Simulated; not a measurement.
# V_F in BaLiF3 (Pm-3m), charge 0

One charge state (0) of a vacancy in BaLiF3 (Pm-3m), run in a cell of 80 host atoms with 1 F taken out.

Main program and level: unnamed code; plane-wave PAW DFT, PBEsol and PBE0 form with 0.372 exact exchange; relaxation and single points of a defect supercell.

Most raw output is cut from this account.

### Step 1. The structure

The cell holds 79 atoms: 16 Ba, 16 Li and 47 F. Cell: a = 11.197 Å, b = 11.197 Å, c = 11.197 Å, α = 60.0°, β = 60.0°, γ = 60.0°. It derives from BaLiF3 (space group Pm-3m). Nearest the centre at fractional (0.500, 0.250, 0.750): Li14 at 1.98 Å, Li53 at 1.98 Å, Ba12 at 2.80 Å, F8 at 2.80 Å, Ba41 at 2.80 Å, F59 at 2.80 Å, F40 at 2.80 Å, Ba52 at 2.80 Å.

Coordinates:

Known beforehand: the electronic dielectric constant, 2.69, and the static one, 15.66, computed on the host (DFPT, PBEsol).

The cell's shortest repeat is 11.2 Å.

Spin is on, and the cell's moment is fixed at 1 μB.

### Step 2. Geometry, PBEsol

Each atom starts 0.05 Å or so off its site in a random direction: a symmetric start keeps its symmetry, and would miss off-centre moves and Jahn–Teller distortions. Forces are taken at the zone centre alone. The electron count is odd, so at least one spin is unpaired; this run locks the moment at 1 μB.

Contents of q0_M1.relax/input.yaml:

```yaml
crystal:
  lattice:
    - [0.0, 3.95861044, 3.95861044]
    - [3.95861044, 0.0, 3.95861044]
    - [3.95861044, 3.95861044, 0.0]
  atoms:
    - { symbol: Ba, position: [0.0, 0.0, 0.0] }
    - { symbol: Ba, position: [0.5, 0.5, 0.5] }
    - { symbol: Li, position: [0.25, 0.25, 0.25] }
    - { symbol: Li, position: [0.75, 0.75, 0.75] }
    - { symbol: F, position: [0.0, 0.5, 0.5] }
    - { symbol: F, position: [0.5, 0.0, 0.0] }
    - { symbol: F, position: [0.0, 0.0, 0.5] }
    - { symbol: F, position: [0.5, 0.5, 0.0] }
    - { symbol: F, position: [0.0, 0.5, 0.0] }
    - { symbol: F, position: [0.5, 0.0, 0.5] }
  supercell: [2, 2, 2]
  defects: [{ vacancy: 54 }]
basis:
  ecutwfc: 420
  xc_grid: 2
hamiltonian:
  xc: pbesol
kpoints:
  mp_grid: { grid: [1, 1, 1] }
magnetization:
  spin_polarized: true
  initial_magnetization: 1
  spin_locking: { lock_magnetization: hard }
scf:
  occupations: { method: fixed }
  max_iter: 80
output:
  forces: true
  charged_corrections:
    epsilon: 2.69
    static_epsilon: 15.66
    defect_position: [0.5, 0.25, 0.75]
relax:
  f_tol: 0.02
  max_steps: 60
  random_displacement: { amplitude: 0.05, seed: 6330 }
checkpoint:
  write: "../q0_M1.relax.run"
  compress: false
  write_wavefunctions: true
  write_every: 100000
```

Launch:

```sh
$ dft run input.yaml --threads 32 --pin off --max-ram 131891MiB --backend cuda --events-out ev --progress --plain --runs-dir out
```

Elapsed: 4 s, on 1 × NVIDIA GB200 with 32 threads of Arm Neoverse V2, shared host; peak memory 1.7 GiB.

Step by step:

```
step  energy less that of the first step (eV)  largest force component (eV/Å)
   1                                   0.0000                          0.4394
   2                                   0.2951                          1.1026
   3                                  -0.5154                          0.0882
   4                                  -0.5195                          0.0112
   5                                  -0.5195                          0.0112
```

Relaxation step 2 was tried and not accepted.

The atoms that moved most (Å, from the sites as typed, ahead of the random displacement):

```
atom      dx      dy      dz  length
Li53  -0.074   0.000   0.000   0.074
Li14   0.074   0.000   0.000   0.074
Ba52   0.000   0.012   0.011   0.016
Ba41   0.000   0.011  -0.011   0.016
Ba12   0.000  -0.011  -0.011   0.016
Ba70   0.000  -0.011   0.011   0.016
 F26   0.015  -0.002   0.000   0.015
 F55  -0.015  -0.002  -0.001   0.015
```

The largest force component ends at 0.0112 eV/Å, within the tolerance of 0.02 eV/Å. The energy fell by 0.52 eV, counted from the randomly displaced start.

Neighbours of the ideal centre at the end:

```
atom  distance (Å)
Li14         2.052
Li53         2.055
 F40         2.788
  F8         2.788
 F49         2.789
 F76         2.789
 F56         2.790
 F58         2.790
 F59         2.791
 F57         2.791
Ba41         2.814
Ba52         2.815
Ba12         2.816
Ba70         2.816
```

### Step 3. Levels and charges at this geometry

Defect states can disperse in a cell of this size, so the energy is taken again at a 2×2×2 shifted mesh, on the relaxed structure. This run also reports how far each state near the gap is spread, and the spin density at the nuclei.

The sampling is now a 2×2×2 shifted mesh.

Contents of q0_M1.semi/input.yaml:

```yaml
crystal:
  checkpoint: "../q0_M1.relax.run"
  host: checkpoint
basis:
  ecutwfc: 420
  xc_grid: 2
hamiltonian:
  xc: pbesol
kpoints:
  mp_grid: { grid: [2, 2, 2], shift: [0.5, 0.5, 0.5] }
magnetization:
  spin_polarized: true
  initial_magnetization: 1
  spin_locking: { lock_magnetization: hard }
scf:
  occupations: { method: fixed }
  max_iter: 80
output:
  forces: true
  charged_corrections:
    epsilon: 2.69
    static_epsilon: 15.66
    defect_position: [0.5, 0.25, 0.75]
  eigenvalues: true
  eigenstates: { localisation: true }
  efg: {}
checkpoint:
  read: "../q0_M1.relax.run"
  write: "../q0_M1.semi.run"
  compress: false
  write_wavefunctions: false
  write_every: 100000
```

Run time: 5.7 s. Hardware: 1 × NVIDIA GB200 with 32 threads; peak memory 2.2 GiB; 78 s of CPU time.

Under PBEsol at a 2×2×2 shifted mesh the largest force component on this structure is 0.06 eV/Å.

From eigenstates.tsv, first k-point; energies on the run's zero. The participation number counts the atoms that a state is spread over, of 79; bands count from 0.

```
spin  band  energy (eV)  occupation  participation  largest share on  share
down   262        4.820        1.00           42.0               F65   0.05
down   263        4.834        1.00           45.0               F64   0.03
down   264        4.846        1.00           41.6               F64   0.05
down   265        4.854        1.00           45.0                F5   0.03
down   266        4.934        1.00           47.6               F25   0.03
down   267        4.937        1.00           48.6               F77   0.03
down   268       11.604        0.00           31.0              Ba41   0.07
down   269       11.802        0.00           43.6              Ba51   0.04
down   270       12.135        0.00           29.4              Li14   0.08
down   271       12.981        0.00           32.1              Ba52   0.08
down   272       12.981        0.00           37.0              Ba52   0.06
  up   263        4.832        1.00           45.0               F15   0.03
  up   264        4.844        1.00           41.9               F64   0.05
  up   265        4.852        1.00           44.8                F7   0.03
  up   266        4.932        1.00           47.2               F25   0.03
  up   267        4.936        1.00           48.2               F77   0.03
  up   268       10.537        1.00           10.7              Li14   0.17
  up   269       11.771        0.00           43.8              Ba31   0.03
  up   270       11.867        0.00           45.3               Ba1   0.04
  up   271       12.828        0.00           21.8              Ba52   0.12
  up   272       12.865        0.00           26.3              Ba41   0.08
  up   273       13.007        0.00           38.5              Ba22   0.05
```

Under PBEsol at the first k-point of a 2×2×2 shifted mesh, the highest filled state is spin up, spread over 11 of 79 atoms, and the lowest empty one, 1.07 eV above it, is spin down, spread over 31 of 79 atoms.

The largest moments in the atoms' spheres: Ba52 0.03, Ba12 0.03, Ba41 0.03, Ba70 0.03, Li53 0.01, Li14 0.01 μB.

Isotropic hyperfine couplings from the contact spin densities (Fermi contact term with core polarisation, no dipolar part), the largest:

```
atom  isotope  distance from the centre (Å)  contact spin density (e/Å³)  A (MHz)
Ba52    137Ba                          2.81                         2.02    149.5
Ba12    137Ba                          2.82                         2.00    148.4
Ba41    137Ba                          2.81                         2.00    147.9
Ba70    137Ba                          2.82                         1.99    147.3
 F15      19F                          5.60                        0.143     89.4
 F64      19F                          5.60                        0.133     82.9
 F49      19F                          2.79                       0.0785     48.9
 F56      19F                          2.79                       0.0784     48.9
 F59      19F                          2.79                       0.0784     48.9
 F76      19F                          2.79                       0.0784     48.9
```

### Step 4. Relaxing the atoms, PBE0 form with 0.372 exact exchange

A change of functional changes the forces, most of all where a carrier localises, so the structure is relaxed again under PBE0 form with 0.372 exact exchange.

The sampling is now the zone centre alone.

Contents of q0_M1.hrelax/input.yaml:

```yaml
crystal:
  checkpoint: "../q0_M1.relax.run"
  host: checkpoint
basis:
  ecutwfc: 420
  xc_grid: 2
hamiltonian:
  xc: { preset: pbe0, exx: 0.372 }
kpoints:
  mp_grid: { grid: [1, 1, 1] }
magnetization:
  spin_polarized: true
  initial_magnetization: 1
  spin_locking: { lock_magnetization: hard }
scf:
  occupations: { method: fixed }
  max_iter: 80
output:
  forces: true
  charged_corrections:
    epsilon: 2.69
    static_epsilon: 15.66
    defect_position: [0.5, 0.25, 0.75]
relax:
  f_tol: 0.03
  max_steps: 40
  escape_saddle: false
checkpoint:
  read: "../q0_M1.relax.run"
  write: "../q0_M1.hrelax.run"
  compress: false
  write_wavefunctions: true
  write_every: 100000
```

Wall time 24 s (1 × NVIDIA GB200 with 32 threads); peak memory 2.1 GiB.

Relaxation path:

```
step  energy less that of the first step (eV)  largest force component (eV/Å)
   1                                   0.0000                          0.0662
   2                                   0.0438                          0.3067
   3                                  -0.0035                          0.0318
   4                                  -0.0041                          0.0120
```

Relaxation step 2 was tried and not accepted.

The atoms that moved most (Å):

```
atom      dx      dy      dz  length
 F40   0.012  -0.003   0.000   0.013
 F58  -0.012  -0.003   0.000   0.012
 F56  -0.011   0.000  -0.003   0.011
  F8   0.011  -0.001  -0.003   0.011
 F76   0.011   0.000   0.003   0.011
Ba52   0.000  -0.008  -0.008   0.011
 F57  -0.010   0.000   0.003   0.011
Ba41   0.000  -0.008   0.008   0.011
```

The largest force component ends at 0.0120 eV/Å, within the tolerance of 0.03 eV/Å. The energy fell by 0.00 eV.

The atoms nearest to the centre after the run:

```
atom  distance (Å)
Li14         2.055
Li53         2.058
 F49         2.798
  F8         2.798
 F76         2.798
 F40         2.799
 F59         2.799
 F56         2.800
 F57         2.800
 F58         2.801
Ba41         2.803
Ba52         2.804
Ba12         2.805
Ba70         2.806
```

### Step 5. Single point on the relaxed structure

This run also reports how far each state near the gap is spread, and the spin density at the nuclei.

Contents of q0_M1.hyb/input.yaml:

```yaml
crystal:
  checkpoint: "../q0_M1.hrelax.run"
  host: checkpoint
basis:
  ecutwfc: 420
  xc_grid: 2
hamiltonian:
  xc: { preset: pbe0, exx: 0.372 }
kpoints:
  mp_grid: { grid: [1, 1, 1] }
magnetization:
  spin_polarized: true
  initial_magnetization: 1
  spin_locking: { lock_magnetization: hard }
scf:
  occupations: { method: fixed }
  max_iter: 80
output:
  forces: true
  charged_corrections:
    epsilon: 2.69
    static_epsilon: 15.66
    defect_position: [0.5, 0.25, 0.75]
  eigenvalues: true
  eigenstates: { localisation: true }
  efg: {}
checkpoint:
  read: "../q0_M1.hrelax.run"
  write: "../q0_M1.hyb.run"
  compress: false
  write_wavefunctions: false
  write_every: 100000
```

Run time: 12 s. Hardware: 1 × NVIDIA GB200 with 32 threads; peak memory 2.7 GiB; 1.9 min of CPU time.

Under PBE0 form with 0.372 exact exchange at the zone centre alone, the highest filled state is spin up, spread over 9 of 79 atoms, and the lowest empty one, 3.36 eV above it, is spin down, spread over 20 of 79 atoms.

The largest moments in the atoms' spheres: Ba52 0.03, Ba41 0.03, Ba70 0.03, Ba12 0.03, Li14 0.01, Li53 0.01 μB.

Contact couplings A = (2/3) μ0 ge μB gN μN ρs / (2S h), for each element's most abundant magnetic isotope:

```
atom  isotope  distance from the centre (Å)  contact spin density (e/Å³)  A (MHz)
Ba52    137Ba                          2.80                         2.27    168.2
Ba41    137Ba                          2.80                         2.27    168.2
Ba70    137Ba                          2.81                         2.27    168.0
Ba12    137Ba                          2.81                         2.27    167.9
 F15      19F                          5.60                        0.163    101.5
```

From the caveats of place-levels on the PBE0 form with 0.372 exact exchange run of this state at the zone centre alone, each cut to its opening words:

- charge 0 (1 μB): its only k-point is the zone centre, where a defect's energies can be off by tenths of an eV or more
- charge 0 (1 μB): flagged: stability check not made

### Step 6. Results

| Item | Value |
| --- | --- |
| charge | 0 |
| total moment | 1.00 μB, locked in the input |
| energy gained in the first finished relaxation of this state as set up | 0.52 eV, from the randomly displaced start |
| largest displacement from the ideal sites (PBE0 form with 0.372 exact exchange) | 0.08 Å, counted against the far atoms |
| atoms nearest to the centre (PBE0 form with 0.372 exact exchange) | Li 2.06, Li 2.06, F 2.80, F 2.80, F 2.80, F 2.80, F 2.80, F 2.80, F 2.80, F 2.80, Ba 2.80, Ba 2.80, Ba 2.81, Ba 2.81 Å |
| highest filled state at the first k-point (PBEsol, 2×2×2 shifted mesh) | spin up, spread over 11 of 79 atoms |
| lowest empty state at the first k-point (PBEsol, 2×2×2 shifted mesh) | 1.07 eV above it, spin down, spread over 31 of 79 atoms |
| largest moment in an atom's sphere (PBEsol, 2×2×2 shifted mesh) | 0.03 μB on Ba52, 2.8 Å from the centre; 3 others come within a tenth of that |
| largest contact hyperfine coupling (PBEsol, 2×2×2 shifted mesh) | 150 MHz (137Ba, Ba52) |
| highest filled state at the first k-point (PBE0 form with 0.372 exact exchange, zone centre alone) | spin up, spread over 9 of 79 atoms |
| lowest empty state at the first k-point (PBE0 form with 0.372 exact exchange, zone centre alone) | 3.36 eV above it, spin down, spread over 20 of 79 atoms |
| largest moment in an atom's sphere (PBE0 form with 0.372 exact exchange, zone centre alone) | 0.03 μB on Ba52, 2.8 Å from the centre; 3 others come within a tenth of that |
| largest contact hyperfine coupling (PBE0 form with 0.372 exact exchange, zone centre alone) | 168 MHz (137Ba, Ba52) |

In words: At charge 0 the cell relaxes by 0.52 eV from its start (a figure that depends in part on that start) in its first finished relaxation; after the last one (PBE0 form with 0.372 exact exchange) atoms stand up to 0.08 Å from the ideal sites; at the first k-point (PBEsol, 2×2×2 shifted mesh) the highest filled state is spread over 11 of 79 atoms and the lowest empty one lies 1.07 eV above it. place-levels (PBE0 form with 0.372 exact exchange) holds charge 0 at 1 μB, and puts (+1/0) at 8.61 eV and (0/−1) at 9.67 eV above the valence top, with a gap of 10.93 eV. The energy fell by 0.519 eV from the randomly displaced start; against the sites as typed, Li53 ends farthest off, by 0.07 Å. Under PBE0 form with 0.372 exact exchange, first to last step the energy falls by 0.004 eV; the largest move, 0.013 Å, is that of F40. Limits (PBE0 form with 0.372 exact exchange results): sampling at the zone centre alone can move energies of charged and open-shell states by tenths of an eV or more in cells of this size; spin–orbit coupling, which can matter with heavy atoms, is left out.

[Logs are printed without paths, hosts, clocks, repeated set-up lines and the standing remarks that a program may print on its own settings, such as how far it seeks lower states.]

[Hosts, paths, dates, database ids (printed as entryN), source tags and the programs' standing remarks are cut or masked in the printed files.]

[A defect's name tells the site on which it was built; relaxed atoms can leave that site.]

[For some hosts the program warned that the k-mesh of the response run may be too coarse for force constants and the static dielectric constant; such warnings are not shown here.]
